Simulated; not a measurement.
## Cu (Copper): which magnetic order is lowest

Aim: find out whether Cu (Copper) carries moments, and which collinear order costs least.

Calculated with an electronic-structure code; PBEsol; plane-wave spin-polarised DFT, collinear, default PAW files, self-consistent single point.

## (1) The starting structure

Symmetry: Fm-3m, No. 225, cubic system. Conventional cell: a = 3.615 Å, b = 3.615 Å, c = 3.615 Å, α = 90.00°, β = 90.00°, γ = 90.00°. Nearest to Cu lie 12 Cu at 2.56 Å.

Coordinates:

```cif
data_structure
_symmetry_space_group_name_H-M 'P 1'
_symmetry_Int_Tables_number 1
_cell_length_a 2.5562
_cell_length_b 2.5562
_cell_length_c 2.5562
_cell_angle_alpha 60.000
_cell_angle_beta 60.000
_cell_angle_gamma 60.000
_cell_volume 11.81
loop_
_atom_site_label
_atom_site_type_symbol
_atom_site_fract_x
_atom_site_fract_y
_atom_site_fract_z
_atom_site_occupancy
Cu1 Cu 0.00000 0.00000 0.00000 1
```

## (2) Start 1: ferro +

The first start has every moment pointing the same way.

File input.yaml:

```yaml
crystal:
  lattice:
    - [0.0, 1.8075, 1.8075]
    - [1.8075, 0.0, 1.8075]
    - [1.8075, 1.8075, 0.0]
  atoms:
    - { symbol: Cu, position: [0.0, 0.0, 0.0], spin: 0.5 }
magnetization:
  spin_polarized: true
kpoints:
  mp_grid: { grid: [22, 22, 22] }
hamiltonian:
  xc: pbesol
scf:
  occupations: { method: fermi_dirac, width: 0.1 }
checkpoint:
  write: ground.run
  compress: false
  write_wavefunctions: false
  write_every: 100000
```

The run is started by

```bash
$ dft run input.yaml --threads 4 --pin off --max-ram 8192MiB --backend cpu --events-out ev --progress --plain --runs-dir out
```

Numbers of over 12 decimals in the logs are rounded to 6 here.

What it wrote:

```text
Engine: dft, x86_64-unknown-linux-gnu
Pseudopotentials: kind: paw
Pseudopotential: Cu, paw, valence charge 19, recommended cutoff 420 eV (normal), Cu.paw
Functional definition: PBEsol
  exchange = pbesol_x
  correlation = pbesol_c
Crystal: 1 atoms, lattice volume = 11.810 Å³
Basis set: ecut = 420 eV, 259 PW (Γ)
Bands: 14, of which v1, the nominal top of the filled ones, is band 10 counted from 1 (9 counted from 0)
Symmetry: 48 space group operations
Space group: Fm-3m (ITA 225), of the structure as read, at distance tolerance 2.3e-5 Å
Magnetic group: BNS 225.116 (UNI 1618), of the structure as read, at distance tolerance 2.3e-5 Å
k-points: 328 of 10648
Non-local potential: Cu, projectors of the file, l = 0: 3, l = 1: 2, l = 2: 3, l = 3: 1
PAW form: soft (Blöchl's): semilocal exchange-correlation on the pseudo side does not see the compensation charge
PAW frozen core: Cu, regenerated for the run's functional, and the local potential with it (the file was generated under x = pbe(κ = 0.804, μ = 0.219515), c = pbe(β = 0.066725))
PAW one-centre angular grid: Cu, 590 points (default); XC on 64 Gauss nodes
Initial density: superposition of atomic densities (chi_scale 0.1, normalization cell)
Starting moments: Σ|m| = 0.5 μB on 1 of 1 site
Initial wavefunctions: pseudopotential atomic-orbital guess
Functional: x = pbesol(κ = 0.804, μ = 0.123457), c = pbesol(β = 0.046)
SCF iter   1: F=—  HF=-6589.816774 eV  |F-HF|=—  |Δ(HF+E_count)|=         —  Δρ=1.94e-1 (↑1.94e-1 ↓9.59e-2)  dr2=5.95e0  dr2_m=2.98e-1  M=0.099 μB ∫|m|=0.127 μB  β_m=0.30  ethr=3.10e-3  ⟨swp⟩=5.2  Hψ=44835  notcnv=0
preconditioner: auto → none  [metal: Δε(μ)=0.008 eV  Ē_g=15.752 eV  σ=0.100 eV  W_gap=0.02  n_scr=0 (ndim 8)  ℏωp=35.8 eV  f_vac=0.000  D(μ)=0.48/eV (n_scr^D=0)]
SCF iter   2: F=—  HF=-6589.021283 eV  |F-HF|=—  |Δ(HF+E_count)|=   7.95e-1  Δρ=9.53e-2 (↑1.85e-2 ↓9.53e-2)  dr2=4.59e-1  dr2_m=2.65e-1  M=0.025 μB ∫|m|=0.051 μB  β_m=0.30  ethr=3.10e-3  ⟨swp⟩=2.9  Hψ=25407  notcnv=0  defer=53
SCF iter   3: F=—  HF=-6588.779333 eV  |F-HF|=—  |Δ(HF+E_count)|=   2.42e-1  Δρ=4.80e-2 (↑4.80e-2 ↓2.29e-2)  dr2=8.26e-2  dr2_m=1.29e-1  M=0.028 μB ∫|m|=0.050 μB  β_m=0.30  ethr=2.41e-3  ⟨swp⟩=2.4  Hψ=20499  notcnv=0  defer=97
SCF iter   4: F=—  HF=-6588.759198 eV  |F-HF|=—  |Δ(HF+E_count)|=   2.01e-2  Δρ=2.85e-2 (↑2.85e-2 ↓2.38e-2)  dr2=2.14e-3  dr2_m=7.38e-2  M=0.019 μB ∫|m|=0.038 μB  β_m=0.30  ethr=4.35e-4  ⟨swp⟩=2.4  Hψ=15148  notcnv=0  defer=97
SCF iter   5: F=—  HF=-6588.762843 eV  |F-HF|=—  |Δ(HF+E_count)|=   3.64e-3  Δρ=2.08e-2 (↑1.84e-2 ↓2.08e-2)  dr2=3.71e-4  dr2_m=4.16e-2  M=0.013 μB ∫|m|=0.029 μB  β_m=0.30  ethr=1.13e-5  ⟨swp⟩=1.7  Hψ=11487  notcnv=0  defer=97
SCF iter   6: F=—  HF=-6588.765153 eV  |F-HF|=—  |Δ(HF+E_count)|=   2.31e-3  Δρ=1.54e-2 (↑1.39e-2 ↓1.54e-2)  dr2=1.65e-4  dr2_m=2.32e-2  M=0.010 μB ∫|m|=0.023 μB  β_m=0.30  ethr=1.95e-6  ⟨swp⟩=1.4  Hψ=10495  notcnv=0  defer=97
Mixer restart at iter 6: flushing history
spin-set hold released at iteration 6 (site moments contracting): the magnetisation degrees of freedom join the quasi-Newton model from the next iteration; the mixer history was flushed
SCF iter   7: F=—  HF=-6588.766409 eV  |F-HF|=—  |Δ(HF+E_count)|=   1.26e-3  Δρ=1.12e-2 (↑1.08e-2 ↓1.12e-2)  dr2=1.04e-5  dr2_m=1.30e-2  M=0.007 μB ∫|m|=0.018 μB  β_m=0.65  ethr=8.70e-7  ⟨swp⟩=1.5  Hψ=10755  notcnv=0  defer=97
SCF iter   8: F=—  HF=-6588.768667 eV  |F-HF|=—  |Δ(HF+E_count)|=   2.26e-3  Δρ=3.32e-3 (↑2.82e-3 ↓3.32e-3)  dr2=2.41e-3  dr2_m=8.17e-6  M=-0.000 μB ∫|m|=0.002 μB  β_m=0.44  ethr=5.50e-8  ⟨swp⟩=2.6  Hψ=17289  notcnv=0  defer=97
SCF iter   9: F=—  HF=-6588.768021 eV  |F-HF|=—  |Δ(HF+E_count)|=   6.47e-4  Δρ=2.93e-4 (↑2.93e-4 ↓1.86e-4)  dr2=5.37e-6  dr2_m=4.40e-6  M=-0.000 μB ∫|m|=0.002 μB  β_m=0.72  ethr=5.50e-8  ⟨swp⟩=3.0  Hψ=18864  notcnv=0  defer=97
SCF iter  10: F=—  HF=-6588.768029 eV  |F-HF|=—  |Δ(HF+E_count)|=   8.24e-6  Δρ=1.56e-4 (↑1.56e-4 ↓6.90e-5)  dr2=1.26e-6  dr2_m=1.04e-6  M=-0.000 μB ∫|m|=0.001 μB  β_m=0.86  ethr=2.83e-8  ⟨swp⟩=1.5  Hψ=10816  notcnv=0  defer=97
SCF iter  11: F=—  HF=-6588.768031 eV  |F-HF|=—  |Δ(HF+E_count)|=   1.78e-6  Δρ=1.87e-5 (↑6.55e-6 ↓1.87e-5)  dr2=1.45e-8  dr2_m=1.51e-8  M=-0.000 μB ∫|m|=0.000 μB  β_m=0.93  ethr=5.26e-10  ⟨swp⟩=1.5  Hψ=23933  notcnv=0
SCF iter  12: F=—  HF=-6588.768031 eV  |F-HF|=—  |Δ(HF+E_count)|=   1.72e-8  Δρ=2.51e-6 (↑2.51e-6 ↓7.83e-7)  dr2=2.37e-10  dr2_m=2.70e-10  M=-0.000 μB ∫|m|=0.000 μB  β_m=0.97  ethr=7.62e-11  ⟨swp⟩=2.5  Hψ=19262  notcnv=0
SCF iter  13: F=-6588.768031 eV  HF=-6588.768031 eV  |F-HF|=9.09e-13  |Δ(HF+E_count)|=  2.10e-10  Δρ=2.40e-8 (↑2.40e-8 ↓2.38e-8)  dr2=9.10e-15  dr2_m=5.46e-14  M=-0.000 μB ∫|m|=0.000 μB  ethr=1.25e-12  ⟨swp⟩=2.4  Hψ=18804  notcnv=0
SCF 1 converged in 13 iterations: F = -6588.768031 eV  dr2 = 9.10e-15
  greatest PAW one-centre occupation: 1.000 electrons in one spin orbital (limit 2), on the Cu atom at site 0 (counted from 0), in its partial waves of l = 0
WARN: the starting moments were not kept: the SCF closed with an absolute magnetisation of 1.7e-7 μB, where they sum to 0.5 μB in size (1 site). That is at most 0.1 of that sum. Measured as dr2_m measures the in/out step, that magnetisation stands 1.7e-14 eV from none, at or under the dr2_threshold of 1.0e-7 eV: it is no larger than a step whose dr2_m would equal this threshold. The system may hold no moment; this SC [...]
SCF converged after 13 iterations
Magnetization: -0.0000 μB (9.5000 up, 9.5000 down)
Absolute magnetization: 0.0000 μB (∫|ρ↑−ρ↓|, with the PAW one-centre terms)
Spin contamination: 0.0000 ħ² per cell (⟨S²⟩ above its minimum at these occupations)
Per-site moments (μB) at R_I (Å): [(1.3541480732421916e-8, 1.054429)]
Free energy (F): -6588.768031 eV
Harris-Foulkes:  -6588.768031 eV  (|F-HF|=9.09e-13)
Internal energy: -6588.758694 eV  (E = F + TS)
E sigma→0 (E₀):  -6588.763362 eV
Entropy (-TS):   -0.009337 eV (-9.337 meV/atom)
Fermi energy:    16.585272 eV
--- Per-component energies (eV) ---
  E_band       = -361.229000
  E_kinetic    = 300.044588
  E_local      = -4049.493367  (includes V_loc(G=0)·N_el)
  E_nonlocal   = 391.519811
  E_hartree    = 1780.723276
  E_xc         = -88.983379
  E_vxc        = -115.332145  (∫ρ·V_xc dr)
  E_paw        = -1626.322397  (= ΣΔE_a)
  E_vpaw       = -449.414703  (= ΣTr[D̂ρ^β])
  E_aug_tail   = 0.000269  (compensation charges beyond the density's cutoff)
  E_ewald      = -3296.453696
  E_core_change = 0.206202  (= ΣΔE_core)
  E_smearing   = -0.009337  (= −TS)
  E_closure    = -0.000000  (closes the sum)
  Σ components = -6588.768031   (vs F -6588.768031, Δ=0.00e0)
```

Elapsed: 1.4 s, on 4 threads of Intel Xeon 6975P-C (Granite Rapids), shared host; peak memory 0.4 GiB; 4.1 s of CPU time.

The site moment vanishes on all atoms.

The run ends non-magnetic by the rule used here (no moment over 0.15 μB; the largest is 0.000).

## (3) Run 2 (antiferro q=(0,1/2,1/2) +−)

Wavevectors q are in fractions of the reciprocal vectors of the first cell as typed.

Now an order with opposed moments, at the same cutoff and smearing.

The cell is doubled to 2 atoms to hold this order.

input.yaml, the sections that differ from step 2:

```yaml
crystal:
  lattice:
    - [0.0, 1.8075, 1.8075]
    - [3.615, 0.0, 3.615]
    - [3.615, 1.8075, 1.8075]
  atoms:
    - { symbol: Cu, position: [0.0, 0.0, 0.0], spin: 0.5 }
    - { symbol: Cu, position: [0.0, 0.5, 0.0], spin: -0.5 }
kpoints:
  mp_grid: { grid: [22, 11, 22] }
output:
  write_density: true
  write_potential: true
  elf: true
  volumetric_format: npy
# magnetization, hamiltonian, scf, checkpoint: as in step 2
```

What it wrote:

```text
basis.fft_grid_basis auto: the FFT boxes are laid along the combinations [[1, 0, 0], [-1, 1, 0], [0, -1, 1]] of the cell's own vectors, 2.556, 4.427 and 2.556 Å long. The dense box has 18×30×18 points. Along the cell's own vectors, as sized, it would have 18×36×30, 2.00 times as many. basis.fft_grid_basis: typed keeps the cell's own vectors: state it where this run's energies or levels are differenced outside the eng [...]
[...]
Crystal: 2 atoms, lattice volume = 23.621 Å³
Basis set: ecut = 420 eV, 481 PW (Γ), FFT grids on a1, −a1+a2, −a2+a3
Bands: 24, of which v1, the nominal top of the filled ones, is band 19 counted from 1 (18 counted from 0)
Symmetry: 16 space group operations
[...]
k-points: 468 of 5324
[...]
Starting moments: Σ|m| = 1 μB on 2 of 2 sites
Starting magnetic order: antiferromagnet; a translation exchanges its spin sublattices: spin-degenerate at every k-point
[...]
SCF iter   1: F=—  HF=-13179.642887 eV  |F-HF|=—  |Δ(HF+E_count)|=         —  Δρ=1.52e-1 (↑1.52e-1 ↓1.52e-1)  dr2=1.19e1  dr2_m=5.16e-1  M=0.000 μB ∫|m|=0.287 μB  β_m=0.30  ethr=3.10e-3  ⟨swp⟩=4.8  Hψ=40617  notcnv=0
[...]
SCF iter  13: F=-13177.536060 eV  HF=-13177.536060 eV  |F-HF|=1.09e-11  |Δ(HF+E_count)|=   1.79e-9  Δρ=3.56e-7 (↑3.56e-7 ↓3.56e-7)  dr2=1.44e-11  dr2_m=2.22e-11  M=0.000 μB ∫|m|=0.000 μB  ethr=1.00e-12  ⟨swp⟩=3.1  Hψ=28496  notcnv=0
SCF 1 converged in 13 iterations: F = -13177.536060 eV  dr2 = 1.44e-11
[...]
SCF converged after 13 iterations
Magnetization: 0.0000 μB (19.0000 up, 19.0000 down)
Absolute magnetization: 0.0000 μB (∫|ρ↑−ρ↓|, with the PAW one-centre terms)
[...]
Per-site moments (μB) at R_I (Å): [(2.686259870019109e-7, 1.054429), (-2.686259870019109e-7, 1.054429)]
Free energy (F): -13177.536060 eV
[...]
Internal energy: -13177.517387 eV  (E = F + TS)
E sigma→0 (E₀):  -13177.526724 eV
Entropy (-TS):   -0.018673 eV (-9.337 meV/atom)
Fermi energy:    16.585274 eV
[...]
--- Band table (eV; the first three rows and the last of 936) ---
  k-point 0 ↑: bands = [... 15 lower, 14.4219, 14.9823, 15.1400, 15.1400, 17.9914, 23.6701, 29.5600, 29.5600, ... 1 higher]
  k-point 1 ↑: bands = [... 15 lower, 14.4160, 14.9597, 15.0376, 15.1246, 17.9678, 23.9042, 28.9952, 29.6693, ... 1 higher]
  k-point 2 ↑: bands = [... 15 lower, 14.4017, 14.7613, 14.8790, 15.0962, 17.9074, 24.5648, 27.7768, 29.9924, ... 1 higher]
  k-point 467 ↓: bands = [... 15 lower, 14.3947, 15.1408, 15.1408, 22.1054, 22.1054, 23.3822, 23.3822, 24.7304, ... 1 higher]
```

Wall time 3.2 s (4 threads); peak memory 0.65 GiB; 11 s of CPU time.

The site moment vanishes on all atoms.

The run ends non-magnetic by the rule used here (no moment over 0.15 μB; the largest is 0.000).

## (4) What came out

| Item | Value |
| --- | --- |
| lowest state found | non-magnetic |
| starts that kept a moment | 0 of 2 |

None of the 2 starts keeps a moment, so these runs find no magnetism at this level; orders in larger cells may still exist. The runs' energies spread over under 0.001 meV an atom.

What this leaves open: Only free energies at a smearing of 0.1 eV are compared; with states at the Fermi level the differences shift at zero width. Only 1 distinct end states were reached, which is no proof of the ground state: further patterns and wavevectors are not in the ranking. The cell is a database entry; whether it is the phase that this substance takes at low temperature was not checked, so the results belong to this structure alone.

[Logs and program files are shortened in this print: banners, set-up blocks, solver, clock and traceback lines can be left out without a mark of their own.]

[Logs are printed without paths, hosts, clocks, repeated set-up lines and the standing remarks that a program may print on its own settings, such as how far it seeks lower states.]

[Hosts, paths, dates, database ids (printed as entryN), source tags and the programs' standing remarks are cut or masked in the printed files.]

[Where a cell is said to come from a database of computed structures, the database is the Materials Project.]
